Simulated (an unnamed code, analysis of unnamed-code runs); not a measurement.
# The complex OV in C (Fd-3m) at charge 0, part 2 of 2

How does the lattice of C (Fd-3m) respond to OV at charge 0, and which states lie at the filling edge? The model is a cell of 64 host atoms with 1 site emptied and 1 O put on a site of the host.

unnamed code; plane-wave PAW DFT, r2SCAN; relaxation and single points of a defect supercell.

So far: Set-up; Relaxing the atoms, r2SCAN.

## (3) Levels and charges at this geometry

Level of this step: plane-wave PAW DFT, r2SCAN; single point of a neutral defect supercell on the structure relaxed with r2SCAN (unnamed code).

Defect states can disperse in a cell of this size, so the energy is taken again at a 2×2×2 shifted mesh, on the relaxed structure. This run also reports how far each state near the gap is spread, and the spin density at the nuclei.

The sampling is now a 2×2×2 shifted mesh.

q0_M2.point/input.yaml reads:

```yaml
crystal:
  checkpoint: "../q0_M2.relax_smeared.run"
  host: checkpoint
basis:
  ecutwfc: 500
  xc_grid: 2
hamiltonian:
  xc: r2scan
kpoints:
  mp_grid: { grid: [2, 2, 2], shift: [0.5, 0.5, 0.5] }
magnetization:
  spin_polarized: true
  initial_magnetization: 2
  spin_locking: { lock_magnetization: hard }
scf:
  occupations: { method: fermi_dirac, width: 0.01 }
  max_iter: 100
output:
  forces: true
  eigenvalues: true
  charged_corrections:
    epsilon: 5.87
    static_epsilon: 5.87
    defect_position: [0.5, 0.5, 0.5]
  eigenstates: { localisation: true }
  populations: true
  efg: {}
  band_densities: [{ bands: [v1, v1] }, { bands: [c1, c1] }]
  write_density: true
  write_potential: true
  volumetric_format: npy
checkpoint:
  read: "../q0_M2.relax_smeared.run"
  write: "../q0_M2.point.run"
  compress: false
  write_wavefunctions: false
  write_every: 100000
```

Launch:

```bash
dft run input.yaml --threads 4 --pin off --max-ram 8478MiB --backend cpu --events-out ev --progress --plain --runs-dir out
```

Numbers of over 12 decimals in the logs are rounded to 6 here.

What it wrote:

```text
[...]
Warning: the atoms were moved onto the symmetric positions of the space group found under crystal.symmetry.tolerance 1.0e-5 (fractional; [...]
[...]
Warning: checkpoint.read: the run can stay near the saved state's solution: 36 site(s) moved relative to the saved geometry (max |Δs| = 3.133e-6 fractional); [...]
crystal.checkpoint: the structure is that of <dir>, a `relax` run, at its step 7: its result, under r2scan at a charge of 0 e; 63 atoms read, 0 with a starting moment; crystal.structure_sha256 for this input is
[...]
Crystal: 63 atoms, lattice volume = 361.023 Å³
Basis set: ecut = 500 eV, 9093 PW (Γ), exchange–correlation on 108×108×108 points (8 copies of the dense FFT grid, shifted against one another)
Bands: 191, of which v1, the nominal top of the filled ones, is band 127 counted from 1 (126 counted from 0)
Symmetry: 6 space group operations
[...]
k-points: 2 of 8 (time reversal used)
[...]
Starting moments: Σ|m| = 2 μB on 63 of 63 sites; this step starts from the density that it was given
[...]
SCF iter  10: F=-16155.893832 eV  HF=-16155.893832 eV  |F-HF|=3.33e-8  |Δ(HF+E_count)|=   5.85e-8  Δρ=1.65e-6 (↑1.65e-6 ↓1.65e-6)  dr2=2.80e-8  dr2_τ=2.64e-10  dr2_m=1.78e-10  M=2.000 μB ∫|m|=2.399 μB  ethr=2.91e-11  ⟨swp⟩=8.5  Hψ=3703  notcnv=0
SCF 1 converged in 10 iterations: F = -16155.893832 eV  dr2 = 2.80e-8
[...]
this state was not tested for a lower state beside it, because the mixer in use, unlike msr1, does not test its closes by its own steps (another_mixer; see scf.mixing.algorithm and scf.lower_state_search)
SCF converged after 10 iterations
Magnetization: 2.0000 μB (128.0000 up, 126.0000 down)
Absolute magnetization: 2.3988 μB (∫|ρ↑−ρ↓|, with the PAW one-centre terms)
[...]
Per-site moments (μB) at R_I (Å): [(-0.000516247, 0.636447), (-0.00249411, 0.634711), (-0.00249411, 0.634711), [... 60 left out ...]
Free energy (F): -16155.893832 eV
[...]
Internal energy: -16155.893832 eV  (E = F + TS)
E sigma→0 (E₀):  -16155.893832 eV
Fermi energy:    15.251800 (↑ 15.307209, ↓ 14.840708) eV
[...]
--- Forces (eV/Å), atoms counted from 1 ---
  atom   1  C     -0.00453749    -0.00453749     0.00453749
  atom   2  C      0.02374117     0.00259120     0.00182163
  [... 13 atoms left out ...]
  atom  16  O      0.17351959     0.17351959    -0.17351959
  [... 2 atoms left out ...]
  atom  19  C     -0.09943489     0.05425634    -0.12903641
  [... 3 atoms left out ...]
  atom  23  C      0.43649711    -0.29910593     0.29910593
  [... 4 atoms left out ...]
  atom  28  C     -0.09943489     0.12903641    -0.05425634
  [... 5 atoms left out ...]
  atom  34  C      0.05425634    -0.09943489    -0.12903641
  [... 3 atoms left out ...]
  atom  38  C     -0.29910593     0.43649711     0.29910593
  [... 5 atoms left out ...]
  atom  44  C      0.12903641    -0.09943489    -0.05425634
  [... 12 atoms left out ...]
  atom  57  C      0.05425634     0.12903641     0.09943489
  atom  58  C      0.12903641     0.05425634     0.09943489
  [... 1 atom left out ...]
  atom  60  C     -0.29910593    -0.29910593    -0.43649711
  [... 3 atoms left out ...]
  max |Σ_I F_I| component: 1.08e-3 eV/Å
--- PAW observables at the nuclei: V_zz in 10²¹ V/m², potentials from the cell's mean, atoms counted from 1 ---
  [... 30 lines on atoms farther from the defect left out ...]
  atom  16  O  V_zz =   -21.025895   η = 0.0000   by run symmetry: allowed
            electrostatic potential = -623.759147 V   contact ρ = 2153.329926 e/Å³   contact ρ_s (e/Å³): all electrons -0.366173, valence -0.336430
  [... 4 lines on atoms farther from the defect left out ...]
  atom  19  C  V_zz =    -0.917203   η = 0.3860   by run symmetry: allowed
[...]
atom  23  C  V_zz =    -2.140789   η = 0.0968   by run symmetry: allowed
[...]
atom  28  C  V_zz =    -0.917203   η = 0.3860   by run symmetry: allowed
[...]
atom  34  C  V_zz =    -0.917203   η = 0.3860   by run symmetry: allowed
[...]
atom  38  C  V_zz =    -2.140789   η = 0.0968   by run symmetry: allowed
[...]
atom  44  C  V_zz =    -0.917203   η = 0.3860   by run symmetry: allowed
[...]
atom  57  C  V_zz =    -0.917203   η = 0.3860   by run symmetry: allowed
[...]
atom  58  C  V_zz =    -0.917203   η = 0.3860   by run symmetry: allowed
[...]
atom  60  C  V_zz =    -2.140789   η = 0.0968   by run symmetry: allowed
[...]
--- Band table (eV) ---
[...]
[... further k-points left out ...]
--- Löwdin populations: 63 sites ---
  site symbol       q [e]    m [muB]
     0      C      3.9853    -0.0012
     1      C      3.9832    -0.0044
  [... 13 atoms left out ...]
    15      O      6.1537     0.0017
  [... 2 atoms left out ...]
    18      C      3.9751    -0.0248
  [... 3 atoms left out ...]
    22      C      4.1291     0.5855
  [... 4 atoms left out ...]
    27      C      3.9751    -0.0248
  [... 5 atoms left out ...]
    33      C      3.9751    -0.0248
  [... 3 atoms left out ...]
    37      C      4.1291     0.5855
  [... 5 atoms left out ...]
    43      C      3.9751    -0.0248
  [... 12 atoms left out ...]
    56      C      3.9751    -0.0248
    57      C      3.9751    -0.0248
  [... 1 atom left out ...]
    59      C      4.1291     0.5855
  [... 3 atoms left out ...]
  spilling = 0.004198 (of n_electrons = 254.000000)
--- Band densities, each state counted as filled ---
  window                                       electrons  max residual (eV)  cut levels
  bands: [v1, v1]                    1.000000 + 1.000000             2.5e-4           1
  bands: [c1, c1]                    1.000000 + 1.000000             2.6e-4           2
```

The job ended after 40 s (4 threads of Arm Neoverse V2, shared host; peak memory 2 GiB).

In the SCF lines HF is the Harris–Foulkes energy and dr2 the Hartree energy of the density residual, in eV; the loop may stop once dr2 is under the threshold and the program's other checks hold. Hψ counts applications of the Hamiltonian.

Under r2SCAN at a 2×2×2 shifted mesh the largest force component on this structure is 0.44 eV/Å, so it isn't at rest in these settings.

From eigenstates.tsv, first k-point; energies on the run's zero. The participation number counts the atoms that a state is spread over, of 63; bands count from 0.

```tsv
spin	band	energy (eV)	occupation	participation	largest share on	share
down	120	10.861	1.00	53.9	C21	0.03
down	121	10.911	1.00	49.2	C1	0.04
down	122	11.044	1.00	52.8	C50	0.03
down	123	12.056	1.00	57.5	C60	0.02
down	124	12.073	1.00	57.7	C8	0.03
down	125	13.733	1.00	10.2	C60	0.17
down	126	15.949	0.00	8.4	C60	0.30
down	127	16.372	0.00	12.8	C27	0.14
down	128	16.497	0.00	6.0	C23	0.28
down	129	17.974	0.00	15.8	C12	0.17
down	130	18.213	0.00	28.9	O16	0.09
up	122	11.008	1.00	53.3	C50	0.03
up	123	11.847	1.00	39.4	C23	0.07
up	124	11.956	1.00	55.8	C54	0.03
up	125	12.623	1.00	21.7	C60	0.13
up	126	14.055	1.00	5.5	C60	0.39
up	127	14.536	1.00	5.9	C23	0.29
up	128	16.298	0.00	10.7	C27	0.16
up	129	17.956	0.00	15.7	C12	0.17
up	130	18.182	0.00	30.2	O16	0.09
up	131	18.448	0.00	51.0	O16	0.05
up	132	18.466	0.00	51.0	C1	0.03
```

Under r2SCAN at the first k-point of a 2×2×2 shifted mesh, the highest filled state is spin up, spread over 6 of 63 atoms, and the lowest empty one, 1.41 eV above it, is spin down, spread over 8 of 63 atoms.

Löwdin populations of the atoms near the centre, and their excess over far atoms of the same element, which can also hold differences between inequivalent host sites (the log counts sites from 0):

```tsv
atom	distance from the centre (Å)	electrons	excess
C38	1.65	4.129	0.143
C60	1.65	4.129	0.143
C23	1.66	4.129	0.143
O16	1.68	6.154	-
C44	2.49	3.975	-0.011
C58	2.49	3.975	-0.011
C34	2.50	3.975	-0.011
C57	2.50	3.975	-0.011
```

The largest moments in the atoms' spheres: C23 0.27, C60 0.27, C38 0.27, C21 0.02, C62 0.02, C61 0.02 μB.

Isotropic hyperfine couplings from the contact spin densities (Fermi contact term with core polarisation, no dipolar part), the largest:

```tsv
atom	isotope	distance from the centre (Å)	contact spin density (e/Å³)	A (MHz)
C23	13C	1.66	1.59	132.1
C38	13C	1.65	1.59	132.1
C60	13C	1.65	1.59	132.1
C21	13C	3.89	0.213	17.8
C22	13C	3.89	0.213	17.8
C37	13C	3.88	0.213	17.8
C39	13C	3.88	0.213	17.8
C61	13C	3.89	0.213	17.8
C62	13C	3.88	0.213	17.8
O16	17O	1.68	-0.366	16.4
```

Spin density in the ac plane at fractional y = 0.500, through the centre, with atoms of C within 0.45 Å of it.

Ten even steps from '_' (-0.023 e/Å³) to '@' (0.075 e/Å³), each cell a mean:
```
::::::::::::::::::::::::::::::::::::::--
::::::::::::::::::::::::::::::::::::::::
::::::::::::::::::::::::::::::::----::::
::::::::::::::::::::::::::::::::----::::
::::::::::::::::::::::::::......::::::::
::::::::::::::::::::------..__..::::::::
::::::::::::::::::--==####--....::::::::
::::::::::::::::::::++%%@@**::..::::::::
::::::::::::::::::::--++##**--::::::::::
::::::::::::------....::====--::::::::::
::::::::::::==****--..--++==--::::::::::
::::::::::::++@@@@++--++%%**--::::::::::
::::::::::..--##%%++==**%%**::..::::::::
::::::::::____--====--====::__..::::::::
::::::::....__..::::::::::..____..::::::
::::----::..::::::::::::::......::::::::
::::------::::::::::::::::::::::----::::
::::----::::::::::::::::::::::::::--::::
--::::::::::::::::::::::::::::::::::::::
--::::::::::::::::::::::::::::::::::::--
```
Columns run along a (7.1 Å), rows up along c (7.1 Å). Atoms in or near the plane, at fractional coordinates: C at (0.00, 0.00), C at (0.25, 0.25), C at (0.00, 0.50), C at (0.24, 0.75), C at (0.50, 0.00), C at (0.75, 0.25), C at (0.75, 0.75).

Valence density in the ac plane at fractional y = 0.500, through the centre, with atoms of C within 0.45 Å of it. It is the smooth field of the valence electrons, not physical close to the nuclei.

Ten even steps from '_' (0.1 e/Å³) to '@' (1.7 e/Å³), each cell a mean:
```
@@##--..______::++@@@@##--..______::++@@
++==--::......::==++++==--::......::==++
::::::--====----::::::::::--------::::::
__..::++%%@@**--..____..::++##%%**--..__
____::**@@@@##--________::**@@@@%%--..__
____::**@@##++::________::++@@@@##--..__
....::==++==--..________::--++**++--::..
==----::::......________..::::::::::----
%%**--..________________________..::++##
@@%%==..__________________________::**@@
@@##--..__________________________::++@@
++==--::..........______..........::==++
::::::----==--::..______..::--==--::::::
____::==##%%**--..______::==##%%**--..__
____::++@@@@%%==..______::++@@@@%%--..__
____::++%%@@##--..______::++@@@@##--..__
....::--++++==--::......::==++++==--::..
==--::::::::::::----==--::::::::::::----
%%**--..____..::++##%%**--..____..::++##
@@%%--..______::++@@@@%%--..______::**@@
```
Columns run along a (7.1 Å), rows up along c (7.1 Å). Atoms in or near the plane, at fractional coordinates: C at (0.00, 0.00), C at (0.25, 0.25), C at (0.00, 0.50), C at (0.24, 0.75), C at (0.50, 0.00), C at (0.75, 0.25), C at (0.75, 0.75).

Electrostatic potential energy in the ac plane at fractional y = 0.500, through the centre, with atoms of C within 0.45 Å of it. With pseudopotentials it is smooth inside the atoms' cores, unlike the true potential.

Values in eV, 11 rows by 16 columns, each cell a mean:
```
-30  -3  10  12  13  12   6 -20 -29  -2  11  13  13  12   6 -20
 11  10   7  -4  -6   6  10  11  11  10   9   1  -2   7  10  11
 14  12   0 -44 -53 -11  11  14  15  13   3 -41 -51 -11  11  14
 12  11   7  -7 -12   5  13  16  16  15  10  -8 -15   3  10  12
-17   2  10  12  13  15  16  18  18  17  16  15  13  12   8 -10
-51 -12  11  14  15  16  18  18  18  18  17  16  15  13   3 -39
 -1   7  10  11  12  13  15  18  18  17  14  13  12  11   9   2
 13  12   6 -22 -34  -4  13  16  16  15   7 -22 -33  -3  11  13
 14  13   6 -29 -42  -9  11  14  14  13   5 -31 -42  -7  11  14
  6   9  10   9   8   9  10   7   6   9  10   9   8  10  10   7
-45  -9  11  13  14  12   4 -34 -45  -9  11  14  14  13   4 -34
```
Columns run along a (7.1 Å; values clipped at the 3rd and 97th percentile), rows up along c (7.1 Å). Atoms in or near the plane, at fractional coordinates: C at (0.00, 0.00), C at (0.25, 0.25), C at (0.00, 0.50), C at (0.24, 0.75), C at (0.50, 0.00), C at (0.75, 0.25), C at (0.75, 0.75).

From the caveats of place-levels on the r2SCAN run of this state at a 2×2×2 shifted mesh, each cut to its opening words:

- charge 0 (2 μB): the far atoms show a dipole or second moment of the defect's charge, for which the correction takes or leaves out 0.091 eV: further moments aren't read, and [...]
- charge 0 (2 μB): flagged: stability check not made

## (4) Outcome

| Property | Result |
| --- | --- |
| charge | 0 |
| total moment | 2.00 μB, locked in the input |
| energy gained in the first finished relaxation of this state as set up | 4.12 eV, from the randomly displaced start |
| largest displacement from the ideal sites | 0.14 Å |
| atoms nearest to the centre | C 1.65, C 1.65, C 1.66, O 1.68, C 2.49, C 2.49, C 2.50, C 2.50, C 2.50, C 2.50, C 2.51, C 2.51, C 2.51 Å |
| highest filled state at the first k-point | spin up, spread over 6 of 63 atoms |
| lowest empty state at the first k-point | 1.41 eV above it, spin down, spread over 8 of 63 atoms |

**Reading.** At charge 0 the cell relaxes by 4.12 eV from its start (a figure that depends in part on that start) in its first finished relaxation; after the last one (r2SCAN) atoms stand up to 0.14 Å from the ideal sites; at the first k-point the highest filled state is spread over 6 of 63 atoms and the lowest empty one lies 1.41 eV above it. place-levels (r2SCAN) holds charge 0 at 2 μB (lowest) and 0 μB (0.60 eV over the lowest), and puts (+1/0) at 1.34 eV above the valence top, with a gap of 4.36 eV. The energy fell by 4.116 eV from the randomly displaced start; against the sites as typed, O16 ends farthest off, by 0.14 Å, once the mean shift is taken out. What this leaves open: the images are only 7.1 Å apart; r2SCAN makes the gap too small and tends to spread out bound carriers; force components of up to 0.44 eV/Å remain in a run at the final settings.

[Logs are printed without paths, hosts, clocks, repeated set-up lines and the standing remarks that a program may print on its own settings, such as how far it seeks lower states.]

[Hosts, paths, dates, database ids (printed as entryN), source tags and the programs' standing remarks are cut or masked in the printed files.]

[A defect's name tells the site on which it was built; relaxed atoms can leave that site.]

[For some hosts the program warned that the k-mesh of the response run may be too coarse for force constants and the static dielectric constant; such warnings are not shown here.]
